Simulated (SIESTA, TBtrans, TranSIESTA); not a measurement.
# 1,5-pentanediamine between two Au chains: electron transport, part 3 of 3

The experiment to be met: break-junction conductances of alkanediamines with 2 to 8 carbon atoms on gold decay with β = 0.91 ± 0.03 per methylene group (Single-molecule circuits with well-defined molecular conductance (2006), arXiv cond-mat/0603281). Aim: the current through 1,5-pentanediamine between two Au chains as the bias grows, with the potential solved under bias. The current runs along the third cell vector; the first and last atoms are layers of the leads.

SIESTA 5.4.2, TranSIESTA 5.4.2 and TBtrans 5.4.2; PBE, numerical atomic orbitals (DZP), PseudoDojo norm-conserving files converted to PSML; Green functions with half-infinite leads (the session's first sound run).

So far. Step 15 (Transmission and current under bias, case bias …): The current is -0.812 nA for both spins, so I/V is 1.7e-5 G0. TBtrans prints one spin, half of that. Step 16 (Self-consistent junction under bias, case bias …): The open region is not held to a fixed charge; it ends 0.28 electron under neutrality, which is much: levels can be shifted.

### Step 17. Transmission and current under bias, case bias reversed, bias -0.9 V

This step: PBE, numerical atomic orbitals (DZP), PseudoDojo norm-conserving files converted to PSML; open system by non-equilibrium Green functions (TBtrans 5.4.2).

Contents of TBT.fdf:

```
TS.Voltage -0.9 eV
%block TBT.k
  1 0 0 0.0
  0 1 0 0.0
  0 0 1 0.0
%endblock TBT.k
%block TBT.Contour.line
  from -2.0125 eV to 2.0125 eV
  delta 0.025 eV
  method mid-rule
%endblock TBT.Contour.line
TBT.T.Bulk true
TBT.DOS.Gf true
TBT.T.Eig 3
TBT.Elecs.Eta 0.0001 eV
TBT.DOS.A true
TBT.Current.Orb true
%include DEV.fdf
```

The run is started by

```sh
$ OMP_NUM_THREADS=1 mpirun -n 4 tbtrans TBT.fdf > reverse.tbt-0.9.out
```

Run time: 1.8 s. Hardware: 4 MPI ranks of Arm Neoverse V2, shared host; peak memory 0.25 GiB.

One spin; bias -0.9 V. Table of transmission by energy, zero at the mean Fermi level:

energy (eV), transmission and a bar:
```
   -2.000    0.00041 ##############################
   -1.900    0.00036 ##########################
   -1.800    0.00031 #######################
   -1.700    0.00027 ####################
   -1.600    0.00024 ##################
   -1.500    0.00022 ################
   -1.400    0.00021 ###############
   -1.300    0.00017 ############
   -1.200    0.00013 ##########
   -1.100    0.00011 ########
   -1.000    0.00009 ######
   -0.900    0.00007 #####
   -0.800    0.00006 ####
   -0.750    0.00009 #######
   -0.700    0.00004 ###
   -0.600    0.00002 ##
   -0.500    0.00003 ##
   -0.400    0.00002 #
   -0.300    0.00002 #
   -0.200    0.00002 #
   -0.100    0.00002 #
    0.000    0.00002 #
    0.100    0.00002 #
    0.200    0.00002 #
    0.300    0.00002 ##
    0.400    0.00002 ##
    0.500    0.00003 ##
    0.600    0.00003 ##
    0.700    0.00003 ##
    0.800    0.00002 ##
    0.900    0.00002 ##
    1.000    0.00002 #
    1.100    0.00001 #
    1.200    0.00001 #
    1.300    0.00001 #
    1.400    0.00001 
    1.500    0.00000 
    1.600    0.00000 
    1.700    0.00000 
    1.800    0.00000 
    1.900    0.00000 
    2.000    0.00000
```

The current is -1.30 nA for both spins, so I/V is 1.9e-5 G0. TBtrans prints one spin, half of that.

### Step 18. Side by side

Results by setting:

```csv
bias (V),"current (A, both spins)"
-0.9,-1.30e-9
-0.6,-8.12e-10
-0.3,-4.11e-10
0.3,3.58e-10
0.6,5.99e-10
0.9,7.31e-10
1.2,8.22e-10
```

The runs together. The transmission by energy, zero at the mean Fermi level:

```csv
energy (eV),-0.9,-0.6,-0.3,0.6,0.9,1.2
-2.000,4.1e-4,3.8e-4,5.3e-4,5.1e-4,3.5e-4,2.8e-4
-1.975,3.9e-4,3.5e-4,4.2e-4,5.8e-4,3.3e-4,2.6e-4
-1.800,3.1e-4,2.5e-4,1.9e-4,3.9e-4,3.1e-4,1.8e-4
-1.600,2.4e-4,1.8e-4,1.4e-4,7.5e-5,8.1e-5,1.4e-4
-1.400,2.1e-4,1.4e-4,1.0e-4,3.5e-5,4.3e-5,4.1e-5
-1.200,1.3e-4,1.1e-4,8.2e-5,3.7e-5,3.0e-5,2.4e-5
-1.000,8.6e-5,7.0e-5,4.8e-5,2.6e-5,2.1e-5,1.8e-5
-0.875,6.6e-5,3.6e-5,4.3e-5,2.2e-5,1.8e-5,1.5e-5
-0.800,5.9e-5,3.6e-5,3.6e-5,2.0e-5,1.6e-5,1.4e-5
-0.750,9.0e-5,2.4e-5,3.2e-5,1.9e-5,1.5e-5,1.3e-5
-0.600,2.1e-5,2.8e-5,2.3e-5,1.5e-5,1.5e-5,1.3e-5
-0.400,2.0e-5,1.8e-5,1.6e-5,1.3e-5,1.4e-5,1.5e-5
-0.200,1.6e-5,1.4e-5,1.4e-5,1.5e-5,1.4e-5,1.3e-5
0.000,1.6e-5,1.6e-5,1.7e-5,1.4e-5,1.2e-5,9.6e-6
0.200,1.9e-5,2.1e-5,2.4e-5,1.0e-5,7.9e-6,6.2e-6
0.400,2.5e-5,2.6e-5,2.3e-5,8.9e-6,4.1e-6,2.8e-6
0.600,2.7e-5,2.3e-5,1.9e-5,5.1e-6,2.1e-6,2.0e-7
0.800,2.4e-5,1.8e-5,1.3e-5,1.9e-6,3.4e-7,8.4e-8
1.000,1.8e-5,1.2e-5,7.3e-6,1.7e-7,1.6e-7,1.6e-6
1.200,1.2e-5,6.6e-6,3.1e-6,4.3e-7,2.3e-6,5.9e-6
1.400,6.0e-6,2.5e-6,5.3e-7,3.4e-6,7.7e-6,1.4e-5
1.600,2.0e-6,2.4e-7,1.8e-7,1.1e-5,1.8e-5,2.9e-5
1.800,6.1e-8,5.7e-7,3.1e-6,2.4e-5,3.7e-5,5.4e-5
2.000,1.2e-6,4.9e-6,1.1e-5,4.9e-5,7.0e-5,9.6e-5
```

### Step 19. Current against voltage, case bias reversed

This step: PBE, numerical atomic orbitals (DZP), PseudoDojo norm-conserving files converted to PSML; open system by non-equilibrium Green functions (SIESTA post-processed).

Current through one cell, both spins against bias:

```csv
bias (V),self-consistent (nA),from the zero-bias transmission (nA)
0.000,0,0
-0.300,-0.411,-0.419
-0.600,-0.812,-0.823
-0.900,-1.30,-1.22
```

### Step 20. Outcome

```json
{"conductance, first run": "1.8e-5 G₀", "current at 1.2 V, first run": "0.822 nA", "current at -0.9 V, bias reversed": "-1.30 nA"}
```

In words: The junction conducts 1.8e-5 G0 at zero bias and carries 0.822 nA at 1.2 V. At ±0.9 V the two polarities differ by a factor of 1.78. The junction passes 0.0010 % of what the lead's channels allow (their thermal mean is 1.78), which is tunnelling. At 1.2 V the self-consistent current is 0.51 times what the zero-bias transmission gives. The geometry stands as built, unrelaxed; at zero bias the first case bears forces up to 2.5 eV/Å on atoms away from the electrode layers. The open region's charge is off by over 0.1 electron in 6 of the runs shown, so levels there can be shifted. Semilocal functionals misplace molecular levels, as a rule towards the Fermi level. A band edge of the lead lies within 0.04 eV of the Fermi level in the case first run, so small shifts move those values. The leads are evenly spaced chains of single atoms, an idealisation: real ones can dimerise or buckle, and some carry moments. Spin-orbit coupling is left out. Of the session's 22 records, 5 are not shown: repeated electrode runs and relaxations, cycles of the same form as earlier ones, some side tests of settings, or summaries that rest on unsound runs.

[Logs are printed without paths, hosts, clocks, repeated set-up lines and the standing remarks that a program may print on its own settings, such as how far it seeks lower states.]

[Hosts, paths, dates, database ids (printed as entryN), source tags and the programs' standing remarks are cut or masked in the printed files.]
